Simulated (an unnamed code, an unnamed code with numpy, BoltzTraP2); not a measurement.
# VCl2O: band edges, effective masses and transport, part 5 of 6

Wanted: the gap, valleys, effective masses and constant-relaxation-time transport of VCl2O.

unnamed code; DFT LDA+U, scalar-relativistic, plane waves, PAW.

So far, gap on the ground-state mesh (eV): step 2 (a first look on a coarse mesh) 1.66; step 3 (rough relaxation) 1.65; step 4 (relaxing the structure) 1.64; step 5 (tight relaxation) 1.64; step 6 (band mesh and path) 1.64. The relaxed cell has a, b, c = 3.409, 11.326, 3.638 Å (conventional setting).

### Step 8. Locating the extrema

The input, input.yaml:

```yaml
crystal:
  lattice:
    - [-1.7043102143, 5.6629686708, 1.8187865877]
    - [1.7043102143, -5.6629686708, 1.8187865877]
    - [1.7043102143, 5.6629686708, -1.8187865877]
  atoms:
    - { symbol: V, position: [0.9345475495, 0.9345475495, 0.0], spin: 0.82 }
    - { symbol: Cl, position: [0.8561079855, 0.4985369398, 0.3575710456] }
    - { symbol: Cl, position: [0.1409658942, 0.4985369398, 0.6424289544] }
    - { symbol: O, position: [0.4836935709, 0.4836935709, 0.0], spin: -0.12 }
kpoints:
  mp_grid: { grid: [12, 12, 12] }
hamiltonian:
  xc: lda
  hubbard: { sites: [{ species: V, l: d, u_eff: 3.25 }] }
scf:
  occupations: { method: gaussian, width: 0.01 }
  n_extra_bands: 10
output:
  eigenvalues: true
  populations: true
  eigenstates:
    kpoints:
      - [0.244148259, -0.244148259, -0.244148259]
      - [0.237313519, -0.237313519, -0.237313519]
      - [0.266858277, -0.266858277, -0.22143824]
      - [0.251442079, -0.236854438, -0.251442079]
      - [0.255373776, -0.255373776, -0.22325696]
      - [0.22325696, -0.22325696, -0.255373776]
      - [0.244472878, -0.234157858, -0.244472878]
      - [0.234157858, -0.244472878, -0.234157858]
      [... 49 more points cut here ...]
magnetization:
  spin_polarized: true
checkpoint:
  read: start.run
  write: ck
  compress: false
  write_wavefunctions: false
  write_every: 100000
```

Launch:

```
$ dft run input.yaml --threads 2 --pin off --max-ram 5120MiB --backend cpu --events-out ev --progress --plain --runs-dir out
```

Numbers of over 12 decimals in the logs are rounded to 6 here.

Log:

```text
[...]
Crystal: 4 atoms, lattice volume = 70.216 Å³
Basis set: ecut = 420 eV, 1377 PW (Γ), FFT grids on a1+a2, a2, a2+a3
Bands: 27, of which v1, the nominal top of the filled ones, is band 17 counted from 1 (16 counted from 0)
Symmetry: 4 space group operations
[...]
k-points: 280 of 1728 (time reversal used)
[...]
k-point 279 ↓: bands = [... 13 lower, 3.5231, 3.6725, 3.7480, 7.0440, 7.2598, 7.4399, 8.7522, 8.9071, ... 6 higher]
Occupation matrices written to <dir>
--- Löwdin populations: 4 sites ---
  site symbol       q [e]    m [muB]
     0      V     11.8386     1.1997
     1     Cl      7.2553    -0.0302
     2     Cl      7.2553    -0.0302
     3      O      6.5143    -0.1514
  spilling = 0.004135 (of n_electrons = 33.000000)
[key lines of the parts left out:]
SCF converged after 2 iterations
Magnetization: 1.0000 μB (17.0000 up, 16.0000 down)
Free energy (F): -5504.874514 eV
Fermi energy:    5.283238 eV
```

It took 20 s on 2 threads of Intel Xeon 6975P-C (Granite Rapids), shared host; peak memory 1.3 GiB.

The cell carries a net spin moment of 1.00 μB and an absolute one of 1.40 μB.

### Step 9. Effective masses

Central differences along 13 directions give the curvature at each extremum. Two step lengths are used, which the caption names.

input.yaml, the sections that differ from step 8:

```yaml
output:
  eigenvalues: true
  populations: true
  eigenstates:
    kpoints:
      - [0.244148752, -0.244148752, -0.244148752]
      - [0.241978757, -0.241978757, -0.241978757]
      - [0.251359067, -0.251359067, -0.236938436]
      - [0.246464503, -0.241833001, -0.246464503]
      - [0.247712797, -0.247712797, -0.23751587]
      - [0.23751587, -0.23751587, -0.247712797]
      - [0.244251817, -0.24097685, -0.244251817]
      - [0.24097685, -0.244251817, -0.24097685]
      [... 204 more points cut here ...]
# crystal, kpoints, hamiltonian, scf, magnetization, checkpoint: as in step 8
```

Log:

```text
[...]
Crystal: 4 atoms, lattice volume = 70.216 Å³
Basis set: ecut = 420 eV, 1377 PW (Γ), FFT grids on a1+a2, a2, a2+a3
Bands: 27, of which v1, the nominal top of the filled ones, is band 17 counted from 1 (16 counted from 0)
Symmetry: 4 space group operations
[...]
k-points: 280 of 1728 (time reversal used)
[...]
SCF iter   2: F=-5504.874514 eV  HF=-5504.874514 eV  |F-HF|=1.02e-10  |Δ(HF+E_count)|=   1.60e-8  Δρ=2.39e-7 (↑2.20e-7 ↓2.39e-7)  dr2=1.20e-10  dr2_m=6.48e-13  M=1.000 μB ∫|m|=1.397 μB  ethr=1.00e-12  ⟨swp⟩=5.1  Hψ=49626  notcnv=0
SCF 1 converged in 2 iterations: F = -5504.874514 eV  dr2 = 1.20e-10
[...]
SCF converged after 2 iterations
Magnetization: 1.0000 μB (17.0000 up, 16.0000 down)
Absolute magnetization: 1.3967 μB (∫|ρ↑−ρ↓|, with the PAW one-centre terms)
[...]
Per-site moments (μB) at R_I (Å): [(0.742487, 0.676506), (-0.021384, 0.972755), (-0.021384, 0.972755), (-0.110512, 0.676506)]
Free energy (F): -5504.874514 eV
[...]
Internal energy: -5504.874514 eV  (E = F + TS)
E sigma→0 (E₀):  -5504.874514 eV
Fermi energy:    5.283238 eV
[...]
--- Band table (eV; the first three rows and the last of 560) ---
  k-point 0 ↑: bands = [... 13 lower, 3.4627, 3.6857, 4.0100, 4.2278, 6.2397, 6.6254, 7.7511, 7.8863, ... 6 higher]
  k-point 1 ↑: bands = [... 13 lower, 3.1689, 3.8219, 3.9734, 4.1941, 6.2418, 6.6066, 7.7289, 7.9598, ... 6 higher]
  k-point 2 ↑: bands = [... 13 lower, 3.2457, 3.6934, 3.9844, 4.1482, 6.2974, 6.5486, 7.7232, 8.0666, ... 6 higher]
  k-point 279 ↓: bands = [... 13 lower, 3.5231, 3.6725, 3.7480, 7.0440, 7.2598, 7.4399, 8.7522, 8.9071, ... 6 higher]
Occupation matrices written to <dir>
--- Löwdin populations: 4 sites ---
  site symbol       q [e]    m [muB]
     0      V     11.8386     1.1997
     1     Cl      7.2553    -0.0302
     2     Cl      7.2553    -0.0302
     3      O      6.5143    -0.1514
  spilling = 0.004135 (of n_electrons = 33.000000)
```

It took 30 s on 2 threads; peak memory 1.3 GiB.

This step gave:

- gap: 1.630 eV
- least direct gap at the extrema: 1.913 eV

Principal masses from central differences at 0.008 and 0.03 1/Å; none where several bands meet, where no mass tensor could be fitted or where the gap at the point is too small for a parabola. Band extrema:

| band | point | k1 | k2 | k3 | valleys in the zone | degeneracy | E - E_VBM (eV) | direct gap there (eV) | m1 (m_e) | m2 (m_e) | m3 (m_e) | DOS mass of one valley (m_e) | conductivity mass (m_e) | non-parabolicity (1/eV) |
| --- | --- | --- | --- | --- | --- | --- | --- | --- | --- | --- | --- | --- | --- | --- |
| conduction | (0.24,-0.24,-0.24) | 0.2441 | -0.2441 | -0.2441 | 2 | 1 | 1.63 | 2.071 | 0.44 | 1.36 | 29.4 | 2.6 | 0.987 | - |
| conduction | X | -0.5 | -0.5 | -0.5 | 1 | 1 | 1.715 | 2.042 | 0.485 | 1.83 | 12.4 | 2.22 | 1.12 | - |
| valence | (-0.64,0.64,-0.36) | 0.3632 | -0.3632 | -0.3631 | 2 | 1 | 0 | 1.939 | 1.01 | 2.34 | 2.55 | 1.82 | 1.66 | - |
| valence | (0.18,-0.18,0.18) | 0.1759 | -0.1759 | 0.1759 | 2 | 1 | -0.1634 | 1.913 | 0.714 | 1.06 | 1.21 | 0.971 | 0.946 | - |

Cartesian directions of the cell. Directional masses, by row:

| band | point | branch from the edge | offset from the edge (eV) | m along 100 (m_e) | m along 010 (m_e) | m along 001 (m_e) | m along 110 (m_e) | m along 101 (m_e) | m along 011 (m_e) | m along 111 (m_e) |
| --- | --- | --- | --- | --- | --- | --- | --- | --- | --- | --- |
| conduction | (0.24,-0.24,-0.24) | 1 | 0 | 1.34 | 24.1 | 0.435 | 2.54 | 0.67 | 0.876 | 0.991 |
| conduction | X | 1 | 0 | 1.81 | 11.8 | 0.485 | 3.24 | 0.768 | 0.933 | 1.12 |
| valence | (-0.64,0.64,-0.36) | 1 | 0 | 1.01 | 2.55 | 2.34 | 1.45 | 1.41 | 2.44 | 1.66 |
| valence | (0.18,-0.18,0.18) | 1 | 0 | 1.06 | 1.21 | 0.714 | 1.13 | 0.854 | 0.895 | 0.946 |

The refined gap is 1.630 eV, 12 meV under the value on the ground-state mesh, which misses an extremum.

### Step 10. Transport from the interpolated bands

The bands are interpolated by star functions and summed on a fine mesh. With rigid bands and one relaxation time τ, the Seebeck coefficient is free of τ and the conductivities scale with it.

This step: DFT LDA+U, scalar-relativistic, plane waves, PAW (unnamed code with numpy post-processing).

Numbers from this step:

```yaml
hole_density_of_states_mass_at_300_k: 2.95 m_e, all valleys
electron_density_of_states_mass_at_300_k: 2.04 m_e, all valleys; rough where light
gap_used: 1.630 eV
```

Rigid bands, constant relaxation time; rows that the mesh does not resolve are left out. Transport, by row, the first 40 of 48 rows:

| T (K) | doping (cm^-3, + holes) | mu - E_VBM (eV) | S x (uV/K) | S y (uV/K) | S z (uV/K) | sigma/tau x (1/(Ω m s)) | sigma/tau y (1/(Ω m s)) | sigma/tau z (1/(Ω m s)) | kappa_e/tau x (W/(m K s)) | kappa_e/tau y (W/(m K s)) | kappa_e/tau z (W/(m K s)) | S² sigma/tau x (W/(m K² s)) | S² sigma/tau y (W/(m K² s)) | S² sigma/tau z (W/(m K² s)) | R_H, B along z (cm³/C) | Lorenz number (1e-8 V²/K²) | conductivity mass (m_e) | minority/majority carriers | mean S with tau ~ 1/DOS (uV/K) |
| --- | --- | --- | --- | --- | --- | --- | --- | --- | --- | --- | --- | --- | --- | --- | --- | --- | --- | --- | --- |
| 300 | -1.00e21 | 1.812 | -42.5 | -25.4 | -57.4 | 1.12e19 | 1.91e17 | 5.16e19 | 6.72e13 | 1.19e12 | 3.42e14 | 2.03e10 | 1.23e8 | 1.70e11 | -0.00429 | 2.17 | 1.34 | 4.50e-32 | -37.7 |
| 300 | -3.00e20 | 1.712 | -92.4 | -120.1 | -106.7 | 4.41e18 | 7.52e16 | 1.68e19 | 2.81e13 | 3.81e11 | 1.16e14 | 3.77e10 | 1.08e9 | 1.92e11 | -0.00719 | 2.26 | 1.19 | 7.30e-30 | -50.4 |
| 300 | -1.00e20 | 1.654 | -160.3 | -201.9 | -172.6 | 1.65e18 | 2.09e16 | 5.81e18 | 9.11e12 | 1.33e11 | 3.55e13 | 4.24e10 | 8.53e8 | 1.73e11 | -0.00845 | 1.99 | 1.13 | 2.10e-28 | -132.5 |
| 300 | -3.00e19 | 1.611 | -257.3 | -292.6 | -268.9 | 5.17e17 | 6.03e15 | 1.77e18 | 2.57e12 | 3.96e10 | 9.82e12 | 3.42e10 | 5.16e8 | 1.28e11 | -0.029 | 1.81 | 1.11 | 3.60e-27 | -235.2 |
| 300 | -1.00e19 | 1.58 | -350.6 | -382.7 | -362 | 1.74e17 | 2.00e15 | 5.91e17 | 8.36e11 | 1.31e10 | 3.18e12 | 2.14e10 | 2.94e8 | 7.74e10 | -0.097 | 1.75 | 1.1 | 3.60e-26 | -329.7 |
| 300 | -3.00e18 | 1.548 | -453.9 | -484.8 | -465.2 | 5.25e16 | 6.02e14 | 1.78e17 | 2.49e11 | 3.93e9 | 9.46e11 | 1.08e10 | 1.41e8 | 3.84e10 | -0.339 | 1.73 | 1.1 | 4.20e-25 | -433.4 |
| 300 | -1.00e18 | 1.519 | -548.5 | -579 | -559.7 | 1.75e16 | 2.01e14 | 5.92e16 | 8.27e10 | 1.31e9 | 3.14e11 | 5.27e9 | 67300000 | 1.85e10 | -1.03 | 1.73 | 1.1 | 3.80e-24 | -528 |
| 300 | -1.00e17 | 1.459 | -746.8 | -777.2 | -758.1 | 1.75e15 | 2.01e13 | 5.92e15 | 8.26e9 | 1.31e8 | 3.14e10 | 9.78e8 | 12100000 | 3.40e9 | -10.4 | 1.72 | 1.1 | 3.90e-22 | -726.4 |
| 300 | 1.00e17 | 0.1847 | 910.3 | 853.5 | 802.8 | 2.32e15 | 6.23e14 | 3.72e14 | 1.63e10 | 3.67e9 | 2.09e9 | 1.92e9 | 4.54e8 | 2.40e8 | 60.7 | 2.23 | 2.55 | 3.90e-22 | 751.6 |
| 300 | 1.00e18 | 0.1252 | 712 | 655.2 | 604.5 | 2.32e16 | 6.23e15 | 3.72e15 | 1.63e11 | 3.67e10 | 2.09e10 | 1.17e10 | 2.67e9 | 1.36e9 | 6.07 | 2.22 | 2.55 | 3.90e-24 | 553.3 |
| 300 | 3.00e18 | 0.0967 | 617.6 | 560.8 | 510.2 | 6.94e16 | 1.87e16 | 1.11e16 | 4.89e11 | 1.10e11 | 6.25e10 | 2.65e10 | 5.87e9 | 2.89e9 | 2.02 | 2.22 | 2.56 | 4.30e-25 | 459 |
| 300 | 1.00e19 | 0.0653 | 514.8 | 458.1 | 407.6 | 2.31e17 | 6.18e16 | 3.65e16 | 1.62e12 | 3.64e11 | 2.08e11 | 6.13e10 | 1.30e10 | 6.07e9 | 0.607 | 2.22 | 2.56 | 3.80e-26 | 356.3 |
| 300 | 3.00e19 | 0.0362 | 422.8 | 366.4 | 316.3 | 6.92e17 | 1.83e17 | 1.06e17 | 4.77e12 | 1.07e12 | 6.16e11 | 1.24e11 | 2.45e10 | 1.06e10 | 0.202 | 2.2 | 2.59 | 4.10e-27 | 264.6 |
| 300 | 1.00e20 | 0.0027 | 327 | 271.8 | 223.8 | 2.29e18 | 5.78e17 | 3.13e17 | 1.50e13 | 3.38e12 | 1.98e12 | 2.45e11 | 4.27e10 | 1.57e10 | 0.06 | 2.13 | 2.65 | 3.40e-28 | 170.8 |
| 300 | 3.00e20 | -0.0309 | 246.7 | 196.4 | 156.8 | 6.79e18 | 1.55e18 | 7.25e17 | 3.96e13 | 8.89e12 | 5.43e12 | 4.13e11 | 5.97e10 | 1.78e10 | 0.0196 | 1.98 | 2.8 | 3.10e-29 | 101.4 |
| 300 | 1.00e21 | -0.0746 | 161.1 | 126.6 | 124 | 2.19e19 | 4.06e18 | 1.51e18 | 1.09e14 | 2.29e13 | 1.46e13 | 5.68e11 | 6.50e10 | 2.32e10 | 0.00555 | 1.77 | 3.08 | 1.70e-30 | 71.4 |
| 600 | -1.00e21 | 1.8 | -64.7 | -68.7 | -103.6 | 9.64e18 | 1.67e17 | 4.95e19 | 8.34e13 | 1.83e12 | 6.00e14 | 4.03e10 | 7.89e8 | 5.31e11 | -0.00345 | 1.93 | 1.43 | 5.00e-16 | -58.3 |
| 600 | -3.00e20 | 1.683 | -152.4 | -164.7 | -181.4 | 3.76e18 | 6.34e16 | 1.60e19 | 3.30e13 | 5.25e11 | 1.88e14 | 8.74e10 | 1.72e9 | 5.26e11 | -0.0091 | 1.86 | 1.28 | 1.60e-14 | -119.7 |
| 600 | -1.00e20 | 1.607 | -238 | -259.3 | -264.6 | 1.37e18 | 2.13e16 | 5.47e18 | 1.17e13 | 1.74e11 | 6.28e13 | 7.75e10 | 1.43e9 | 3.83e11 | -0.0217 | 1.82 | 1.23 | 2.10e-13 | -203.2 |
| 600 | -3.00e19 | 1.538 | -338.5 | -362.6 | -364 | 4.23e17 | 6.36e15 | 1.66e18 | 3.56e12 | 5.24e10 | 1.87e13 | 4.85e10 | 8.36e8 | 2.19e11 | -0.0661 | 1.79 | 1.22 | 2.70e-12 | -304.2 |
| 600 | -1.00e19 | 1.479 | -432.2 | -457 | -457.5 | 1.42e17 | 2.12e15 | 5.53e17 | 1.19e12 | 1.75e10 | 6.23e12 | 2.66e10 | 4.42e8 | 1.16e11 | -0.194 | 1.78 | 1.21 | 2.50e-11 | -398.2 |
| 600 | -3.00e18 | 1.416 | -535.6 | -560.6 | -560.8 | 4.29e16 | 6.34e14 | 1.66e17 | 3.57e11 | 5.25e9 | 1.87e12 | 1.23e10 | 1.99e8 | 5.23e10 | -0.64 | 1.77 | 1.21 | 2.80e-10 | -501.7 |
| 600 | -1.00e18 | 1.359 | -630.2 | -655.3 | -655.4 | 1.43e16 | 2.11e14 | 5.54e16 | 1.19e11 | 1.75e9 | 6.22e11 | 5.68e9 | 90800000 | 2.38e10 | -1.92 | 1.77 | 1.21 | 2.60e-9 | -596.3 |
| 600 | -1.00e17 | 1.24 | -828.6 | -853.7 | -853.8 | 1.43e15 | 2.11e13 | 5.54e15 | 1.19e10 | 1.76e8 | 6.22e10 | 9.82e8 | 15400000 | 4.04e9 | -19.1 | 1.77 | 1.21 | 2.60e-7 | -794.7 |
| 600 | 1.00e17 | 0.4549 | 999.6 | 983.4 | 1007 | 1.98e15 | 3.85e14 | 1.98e14 | 1.47e10 | 4.26e9 | 3.62e9 | 1.98e9 | 3.72e8 | 2.01e8 | 54 | 1.46 | 3.29 | 2.60e-7 | 904.3 |
| 600 | 1.00e18 | 0.3358 | 801.2 | 785 | 808.3 | 1.98e16 | 3.85e15 | 1.98e15 | 1.47e11 | 4.26e10 | 3.61e10 | 1.27e10 | 2.37e9 | 1.29e9 | 5.4 | 1.46 | 3.29 | 2.60e-9 | 706 |
| 600 | 3.00e18 | 0.279 | 706.5 | 690.4 | 713.8 | 5.95e16 | 1.15e16 | 5.93e15 | 4.40e11 | 1.28e11 | 1.08e11 | 2.97e10 | 5.50e9 | 3.02e9 | 1.8 | 1.46 | 3.3 | 2.80e-10 | 611.4 |
| 600 | 1.00e19 | 0.2166 | 602.8 | 586.8 | 610.5 | 1.98e17 | 3.84e16 | 1.97e16 | 1.46e12 | 4.25e11 | 3.60e11 | 7.20e10 | 1.32e10 | 7.35e9 | 0.54 | 1.46 | 3.3 | 2.60e-11 | 508 |
| 600 | 3.00e19 | 0.1595 | 508.3 | 492.6 | 517 | 5.94e17 | 1.15e17 | 5.89e16 | 4.38e12 | 1.27e12 | 1.08e12 | 1.53e11 | 2.79e10 | 1.57e10 | 0.18 | 1.46 | 3.3 | 2.80e-12 | 414.4 |
| 600 | 1.00e20 | 0.0962 | 404.9 | 390.5 | 417.2 | 1.97e18 | 3.78e17 | 1.93e17 | 1.45e13 | 4.21e12 | 3.53e12 | 3.24e11 | 5.77e10 | 3.36e10 | 0.0535 | 1.46 | 3.32 | 2.50e-13 | 314.2 |
| 600 | 3.00e20 | 0.0365 | 311.3 | 300.2 | 332.8 | 5.87e18 | 1.10e18 | 5.58e17 | 4.28e13 | 1.24e13 | 1.02e13 | 5.68e11 | 9.91e10 | 6.17e10 | 0.0175 | 1.45 | 3.37 | 2.60e-14 | 229.1 |
| 600 | 1.00e21 | -0.0354 | 209.2 | 208.2 | 255.8 | 1.90e19 | 3.37e18 | 1.73e18 | 1.38e14 | 3.96e13 | 3.04e13 | 8.29e11 | 1.46e11 | 1.13e11 | 0.00493 | 1.44 | 3.52 | 2.00e-15 | 152.9 |
| 900 | -1.00e21 | 1.776 | -86.3 | -109.9 | -141.4 | 7.97e18 | 1.47e17 | 4.68e19 | 8.03e13 | 2.36e12 | 7.99e14 | 5.94e10 | 1.77e9 | 9.36e11 | -0.00295 | 1.78 | 1.54 | 1.70e-10 | -85.3 |
| 900 | -3.00e20 | 1.638 | -184.8 | -203.1 | -229.6 | 3.07e18 | 5.32e16 | 1.50e19 | 2.93e13 | 6.79e11 | 2.44e14 | 1.05e11 | 2.19e9 | 7.91e11 | -0.00956 | 1.68 | 1.4 | 3.30e-9 | -165.7 |
| 900 | -1.00e20 | 1.539 | -276.6 | -296.5 | -318.6 | 1.10e18 | 1.84e16 | 5.10e18 | 1.04e13 | 2.22e11 | 8.19e13 | 8.42e10 | 1.62e9 | 5.18e11 | -0.0262 | 1.65 | 1.36 | 3.60e-8 | -253.2 |
| 900 | -3.00e19 | 1.44 | -379.1 | -399.9 | -420.2 | 3.39e17 | 5.59e15 | 1.54e18 | 3.17e12 | 6.64e10 | 2.46e13 | 4.87e10 | 8.94e8 | 2.72e11 | -0.084 | 1.64 | 1.34 | 4.20e-7 | -354.6 |
| 900 | -1.00e19 | 1.353 | -473.4 | -494.3 | -514.2 | 1.14e17 | 1.87e15 | 5.15e17 | 1.07e12 | 2.26e10 | 8.21e12 | 2.55e10 | 4.57e8 | 1.36e11 | -0.249 | 1.64 | 1.34 | 3.90e-6 | -448.6 |
| 900 | -3.00e18 | 1.259 | -576.9 | -596.5 | -617.7 | 3.43e16 | 5.62e14 | 1.55e17 | 3.29e11 | 8.54e9 | 2.46e12 | 1.14e10 | 2.00e8 | 5.90e10 | -0.825 | 1.64 | 1.34 | 4.30e-5 | -552.1 |
| 900 | -1.00e18 | 1.174 | -670.4 | -677.5 | -712.3 | 1.14e16 | 1.88e14 | 5.16e16 | 1.35e11 | 7.96e9 | 8.25e11 | 5.14e9 | 86500000 | 2.62e10 | -2.41 | 1.7 | 1.34 | 3.90e-4 | -646.6 |
| 900 | -1.00e17 | 0.9983 | -755.4 | -16.7 | -904.2 | 1.25e15 | 3.20e13 | 5.36e15 | 2.71e11 | 3.43e10 | 1.22e11 | 7.14e8 | 8900 | 4.38e9 | 12.9 | 7.16 | - | 0.036 | -836.2 |

Mean of the diagonal. Seebeck coefficient against p-type doping:

| p-type doping (cm^-3) | 300 K (μV/K) | 600 K (μV/K) | 900 K (μV/K) |
| --- | --- | --- | --- |
| 1.0e17 | 856 | 996 | 676 |
| 1.0e18 | 657 | 798 | 856 |
| 3.0e18 | 563 | 704 | 768 |
| 1.0e19 | 460 | 600 | 665 |
| 3.0e19 | 368 | 506 | 570 |
| 1.0e20 | 274 | 404 | 467 |
| 3.0e20 | 200 | 315 | 374 |
| 1.0e21 | 137 | 224 | 275 |

The density of states has structure finer than the step of the table below, so its rows give means over 0.1 eV, whole bins alone (the curve runs from -1.5 to 3.12 eV). Peaks (eV: height): -1.08: 4.58, -0.82: 5.90, -0.50: 6.61, 2.18: 2.21, 2.90: 3.31.

The density of states by energy, zero at the valence-band maximum; means over each step:

| energy (eV) | density of states (states/eV/cell) |
| --- | --- |
| -1.4 | 3.59 |
| -1.3 | 3.69 |
| -1.2 | 4.18 |
| -1.1 | 4.41 |
| -1.0 | 3.83 |
| -0.9 | 4.64 |
| -0.8 | 5.63 |
| -0.7 | 4.53 |
| -0.6 | 5.75 |
| -0.5 | 6.24 |
| -0.4 | 3.92 |
| -0.3 | 3.16 |
| -0.2 | 2.88 |
| -0.1 | 2.46 |
| 0.0 | 0.114 |
| 0.1 | 0 |
| 0.2 | 0 |
| 0.3 | 0 |
| 0.4 | 0 |
| 0.5 | 0 |
| 0.6 | 0 |
| 0.7 | 0 |
| 0.8 | 0 |
| 0.9 | 0 |
| 1.0 | 0 |
| 1.1 | 0 |
| 1.2 | 0 |
| 1.3 | 0 |
| 1.4 | 0 |
| 1.5 | 0 |
| 1.6 | 0.0375 |
| 1.7 | 0.276 |
| 1.8 | 0.621 |
| 1.9 | 0.762 |
| 2.0 | 1.02 |
| 2.1 | 1.43 |
| 2.2 | 1.76 |
| 2.3 | 1.10 |
| 2.4 | 0.979 |
| 2.5 | 1.20 |
| 2.6 | 1.70 |
| 2.7 | 1.71 |
| 2.8 | 2.13 |
| 2.9 | 2.88 |
| 3.0 | 3.08 |

Settings: bands on 12×12×12 points, 1671 star functions (5 a point), sums on 72×105×77; no shift of the gap.

[end of part 5 of 6]

[Launcher and loader lines and one remark on files are left out of these logs.]

[Logs are printed without paths, hosts, clocks, repeated set-up lines and the standing remarks that a program may print on its own settings, such as how far it seeks lower states.]

[Hosts, paths, dates, database ids (printed as entryN), source tags and the programs' standing remarks are cut or masked in the printed files.]
